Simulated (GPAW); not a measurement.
# Second-order optical response of LiMgBN2

Aim: the second-order susceptibility of LiMgBN2, which has no centre of inversion.

Program: GPAW 26.7.0. Level of theory: DFT, LDA, plane-wave PAW (GPAW data sets), scalar-relativistic, independent-particle second-harmonic generation. Results are calculated unless marked as measured.

**1. Starting point**

The structure is tetragonal, space group I-4m2 (No. 119). The conventional cell has a = 3.819 Å, b = 3.819 Å, c = 8.887 Å, α = 90.00°, β = 90.00°, γ = 90.00°. Nearest to Mg lie 4 N at 2.10 Å. Nearest to N lie 1 B at 1.34 Å and 2 Li at 2.10 Å and 2 Mg at 2.10 Å. Nearest to B lie 2 N at 1.34 Å. Nearest to Li lie 4 N at 2.10 Å. Farther neighbours and most contacts between anions are not listed.

**2. Ground state**

First the ground state: is it a metal or has it a gap?

This step: DFT, LDA, plane-wave PAW (GPAW data sets), scalar-relativistic, ground state (GPAW 26.7.0).

gs.py reads:

```python
from ase import Atoms
from ase.dft.bandgap import bandgap
from gpaw import GPAW, PW, FermiDirac

atoms = Atoms(['Mg', 'N', 'N', 'B', 'Li'],
              cell=[[-1.909656000000, 1.909656000000, 4.443522000000],
                    [1.909656000000, -1.909656000000, 4.443522000000],
                    [1.909656000000, 1.909656000000, -4.443522000000]],
              scaled_positions=[[0.750000000000, 0.250000000000, 0.500000000000],
                                [0.348736500000, 0.348736500000, 0.000000000000],
                                [0.651263500000, 0.651263500000, 0.000000000000],
                                [0.500000000000, 0.500000000000, 0.000000000000],
                                [0.250000000000, 0.750000000000, 0.500000000000]],
              pbc=[True, True, True])
atoms.calc = GPAW(mode=PW(500), xc='LDA', kpts={'size': (8, 8, 8), 'gamma': True},
                  occupations=FermiDirac(0.05), maxiter=150, txt='gs.txt')
print('energy (eV)', atoms.get_potential_energy())
print('Fermi level (eV)', atoms.calc.get_fermi_level())
print('valence electrons', atoms.calc.get_number_of_electrons())
print('gap (eV)', bandgap(atoms.calc, output=None)[0])
print('direct gap (eV)', bandgap(atoms.calc, direct=True, output=None)[0])
atoms.calc.write('gs.gpw')
```

On the command line:

```console
$ OMP_NUM_THREADS=1 python gs.py
```

Numbers of over 12 decimals in the logs are rounded to 6 here.

The program printed:

```text
__  _  _
 | _ |_)|_||  |
 |__||  | ||/\| - 26.7.0

Versions:
  Python: 3.12.14
  ASE:    3.29.0
  Numpy:  2.5.5
  Scipy:  1.18.1
  Libxc:  7.0.0

Input parameters:
  mode=PW(ecut=500.0),
  kpts=MonkhorstPack(size=(8, 8, 8), gamma=True),
  maxiter=150,
  occupations=Occupations(name='fermi-dirac', width=0.05, fixmagmom=False),
  xc=XC(name='LDA')

Diagonalizing LCAO Hamiltonian
Converting LCAO to pw mode

       N

[...]
|         17 |        12.033 |     0.000 |
|         18 |        13.542 |     0.000 |

Gap: 2.336 eV
Transition (v -> c):
  (s=0, k=58, n=11, [0.50, 0.50, 0.50]) -> (s=0, k=0, n=12, [0.00, 0.00, 0.00])
Direct/indirect transitions are different
Direct gap: 3.235 eV
Transition at: (s=0, k=58, n=11, [0.50, 0.50, 0.50])

--- standard output ---
energy (eV) -33.284859
Fermi level (eV) 2.519904
valence electrons 24.0
gap (eV) 2.335703
direct gap (eV) 3.235096
[key lines of the parts left out:]
Converged in 9 steps
Free energy:     -33.284859
dipole moment: (-13.327788, -11.522903, 28.912181)  # |e|*Ang
```

The job ended after 38 s (1 thread of Arm Neoverse V2, shared host; peak memory 0.2 GiB).

Read-outs, printed or worked out from the files:

- energy: -33.28 eV
- Fermi energy: 2.520 eV
- gap on the k-mesh: 2.336 eV
- direct gap on the mesh: 3.235 eV
- electrons: 24

There is a gap, 2.34 eV on this mesh (points off the mesh can give less).

**3. Momentum matrix elements**

First the matrix elements, on the mesh without point-group folding.

This step: DFT, LDA, plane-wave PAW (GPAW data sets), scalar-relativistic, bands at fixed density, momentum matrix elements (GPAW 26.7.0).

nlo.py reads:

```python
from ase.dft.bandgap import bandgap
from gpaw import GPAW, FermiDirac
from gpaw.nlopt.matrixel import make_nlodata

calc = GPAW('gs.gpw').fixed_density(kpts={'size': (8, 8, 8), 'gamma': False}, nbands=37, convergence={'bands': 31},
                                    occupations=FermiDirac(0.001), symmetry={'point_group': False, 'time_reversal': True}, txt='nlo.txt')
print('gap (eV)', bandgap(calc, output=None)[0])
print('direct gap (eV)', bandgap(calc, direct=True, output=None)[0])
print('top band over the Fermi level (eV)', min(calc.get_eigenvalues(kpt=k)[30] for k in range(len(calc.get_ibz_k_points()))) - calc.get_fermi_level())
calc.write('nlo.gpw', mode='all')
make_nlodata('nlo.gpw', ni=0, nf=31).write('mml.npz')
```

On the command line:

```console
$ OMP_NUM_THREADS=1 python nlo.py
```

The program printed:

```text
Diagonalizing LCAO Hamiltonian
Converting LCAO to pw mode
convergence criteria:
- Maximum integral of absolute [eigenst]ate change: 4e-08 eV^2 / valence electron
maximum number of iterations: 150

SCF iterations
|iter     |      energy | eigst |  dens |
|iter:   1||             | +2.55 |       |
|iter:   2||             | +1.18 |       |
|iter:   3||             | +0.19 |       |
[...]
|iter:  11||             | -6.83 |       |
|iter:  12||             | -7.34 |       |
|iter:  13||             | -7.73c|       |
SCF steps: 13
  __  _  _
 | _ |_)|_||  |
[...]
Versions:
  Python: 3.12.14
  ASE:    3.29.0
  Numpy:  2.5.5
  Scipy:  1.18.1
  Libxc:  7.0.0

Input parameters:
  mode=PW(ecut=500.0),
  convergence={'bands': 31},
  gpts=array([27, 27, 27]),
  kpts=MonkhorstPack(size=(8, 8, 8), gamma=False),
  maxiter=150,
  nbands=37,
  occupations=Occupations(name='fermi-dirac', width=0.001, fixmagmom=False),
  parallel={},
  symmetry=Symmetry(point_group=False),
  xc=XC(name='LDA')

--- standard output ---
gap (eV) 2.415291
direct gap (eV) 3.259459
top band over the Fermi level (eV) 19.403255
At least 0.02 GB of memory is required on master.
Calculating momentum matrix elements for spin channel 0.
16.449280s |----------------------------------------| Time: 8.184s
```

The job ended after 6.4 min (1 thread; peak memory 0.6 GiB).

Read-outs, printed or worked out from the files:

```
direct gap on the mesh : 3.259 eV
```

**4. Second-harmonic generation**

The second-order response, which needs sums over three bands.

This step: DFT, LDA, plane-wave PAW (GPAW data sets), scalar-relativistic, independent-particle second-harmonic generation (GPAW 26.7.0).

shg.py reads:

```python
import numpy as np
from gpaw.mpi import world
from gpaw.nlopt.basic import NLOData
from gpaw.nlopt.shg import get_shg

nlodata = NLOData.load('mml.npz', comm=world)
w = np.linspace(0.05, 6, 121)
for pol in ['xxz', 'zxx']:
    x = get_shg(nlodata, freqs=w, eta=0.1, pol=pol, eshift=0, gauge='lg', out_name=f'shg_{pol}.npy')
    np.savetxt(f'shg_{pol}.txt', np.c_[w, x[1].real * 1e12, x[1].imag * 1e12], fmt='%.5g', header='eV, Re and Im chi(2) in pm/V')
```

On the command line:

```console
$ OMP_NUM_THREADS=1 python shg.py
```

The program printed:

```text

--- standard output ---
Calculating SHG spectrum (in 1 cores).
Calculation in the lg gauge for element xxz.
At least 67.57 MB of memory is required.
64.979370s |----------------------------------------| Time: 32.473s

Calculating SHG spectrum (in 1 cores).
Calculation in the lg gauge for element zxx.
At least 67.57 MB of memory is required.
65.551331s |----------------------------------------| Time: 32.569s
```

Wall time 66 s (1 thread); peak memory 0.11 GiB.

This step gave:

| Item | Value |
| --- | --- |
| largest chi(2) component at low energy | 2.723 pm/V |
| largest chi(2) at a resonance | 29.78 pm/V |

Sum at mesh points, not converged in k. The |χ(2)(−2ω;ω,ω)| by pump photon energy:

| pump photon energy (eV) | xxz (pm/V) | zxx (pm/V) |
| --- | --- | --- |
| 0.25 | 1.27 | 2.75 |
| 0.50 | 1.36 | 2.83 |
| 0.75 | 1.52 | 2.99 |
| 1.00 | 1.83 | 3.23 |
| 1.25 | 2.48 | 3.62 |
| 1.50 | 4.30 | 4.26 |
| 1.75 | 7.27 | 5.62 |
| 2.00 | 5.10 | 8.04 |
| 2.25 | 2.91 | 9.19 |
| 2.50 | 3.43 | 11.7 |
| 2.75 | 3.12 | 13.9 |
| 3.00 | 3.25 | 10.8 |
| 3.25 | 6.71 | 17.8 |
| 3.50 | 2.92 | 17.7 |
| 3.75 | 8.66 | 4.82 |
| 4.00 | 9.05 | 5.29 |
| 4.25 | 16.9 | 5.91 |
| 4.50 | 20.7 | 2.80 |
| 4.75 | 10.7 | 9.69 |
| 5.00 | 10.7 | 16.7 |
| 5.25 | 5.13 | 14.4 |
| 5.50 | 29.6 | 11.9 |
| 5.75 | 10.4 | 5.56 |
| 6.00 | 2.75 | 4.49 |

**5. Broadening in the shift current, 0.2 eV**

This step: DFT, LDA, plane-wave PAW (GPAW data sets), scalar-relativistic, independent-particle shift current (GPAW 26.7.0).

shift.py reads:

```python
import numpy as np
from gpaw.mpi import world
from gpaw.nlopt.basic import NLOData
from gpaw.nlopt.shift import get_shift

nlodata = NLOData.load('mml.npz', comm=world)
w = np.linspace(0.0, 8, 121)
for pol in ['xxz', 'zxx']:
    x = get_shift(nlodata, freqs=w, eta=0.2, pol=pol, eshift=0, Etol=0.01, out_name=f'shift_{pol}.npy')
    np.savetxt(f'shift_{pol}.txt', np.c_[w, x[1].real * 1e6], fmt='%.5g', header='eV, sigma in uA/V^2')
```

On the command line:

```console
$ OMP_NUM_THREADS=1 python shift.py
```

The program printed:

```text

--- standard output ---
Calculating shift current (in 1 cores).
Calculation for element xxz.
At least 67.57 MB of memory is required.
1.38916015625s |----------------------------------------| Time: 0.639s

Calculating shift current (in 1 cores).
Calculation for element zxx.
At least 67.57 MB of memory is required.
1.33203125s |----------------------------------------| Time: 0.639s
```

The job ended after 1.9 s (1 thread; peak memory 0.11 GiB).

Numbers from this step:

| Item | Value |
| --- | --- |
| largest shift conductivity in size | 7.1 uA/V² |

Sum at mesh points, not converged in k. The shift-current conductivity by photon energy; values in uA/V²:

| photon energy (eV) | xxz | zxx |
| --- | --- | --- |
| 0.2 | 8.8e-5 | -7.0e-4 |
| 0.4 | 1.9e-4 | -0.00140 |
| 0.6 | 3.1e-4 | -0.00213 |
| 0.8 | 4.8e-4 | -0.00288 |
| 1.0 | 7.1e-4 | -0.00367 |
| 1.2 | 0.00102 | -0.00450 |
| 1.4 | 0.00145 | -0.00535 |
| 1.6 | 0.00206 | -0.00621 |
| 1.8 | 0.00292 | -0.00702 |
| 2.0 | 0.00415 | -0.00765 |
| 2.2 | 0.00597 | -0.00784 |
| 2.4 | 0.00875 | -0.00695 |
| 2.6 | 0.0133 | -0.00347 |
| 2.8 | 0.0214 | 0.00676 |
| 3.0 | 0.0387 | 0.0374 |
| 3.2 | 0.0790 | 0.129 |
| 3.4 | 0.115 | 0.257 |
| 3.6 | 0.148 | 0.297 |
| 3.8 | 0.223 | 0.178 |
| 4.0 | 0.540 | 0.0216 |
| 4.2 | 0.460 | 0.00261 |
| 4.4 | 0.259 | -0.268 |
| 4.6 | 0.259 | -0.571 |
| 4.8 | 0.403 | -0.839 |
| 5.0 | 0.623 | -1.66 |
| 5.2 | 0.637 | -3.58 |
| 5.4 | 0.697 | -6.93 |
| 5.6 | 0.239 | -5.35 |
| 5.8 | -0.112 | -2.91 |
| 6.0 | 0.356 | -3.06 |
| 6.2 | 0.535 | -5.20 |
| 6.4 | 0.683 | -4.76 |
| 6.6 | -0.296 | -1.22 |
| 6.8 | -0.549 | 0.592 |
| 7.0 | -2.23 | 2.59 |
| 7.2 | -3.88 | 2.93 |
| 7.4 | -3.62 | 2.89 |
| 7.6 | -3.63 | 4.63 |
| 7.8 | -3.98 | 4.85 |
| 8.0 | -3.85 | 5.24 |

**6. Results**

| Property | Result |
| --- | --- |
| largest chi(2) component at low energy (second-harmonic generation, zxx) | 2.72 pm/V |
| largest shift conductivity in size (broadening in the shift current, 0.2 eV) | 7.1 uA/V² |

**Reading.** The largest component at low energy is 2.72 pm/V; the highest resonance of the components run reaches 30 pm/V on the program's fine grid, a height that hangs on mesh and broadening. Heights and fine structure depend on the k-mesh and the broadening typed. These are independent-particle sums without local fields or excitons, and a gap that is too small makes χ(2) too large. Far below the gap xxz and zxx should agree (Kleinman symmetry); they don't here, so these values are doubtful. Second-order sums converge slowly in k, and this mesh is coarse, so single components can be off by a large factor. Besides steps told in other documents, this task had 1 run with a known fault of program or setting; those not told in a step above aren't shown.

[Machine, clock and banner lines and Python warnings are left out of the logs.]

[Logs are printed without paths, hosts, clocks, repeated set-up lines and the standing remarks that a program may print on its own settings, such as how far it seeks lower states.]

[Hosts, paths, dates, database ids (printed as entryN), source tags and the programs' standing remarks are cut or masked in the printed files.]
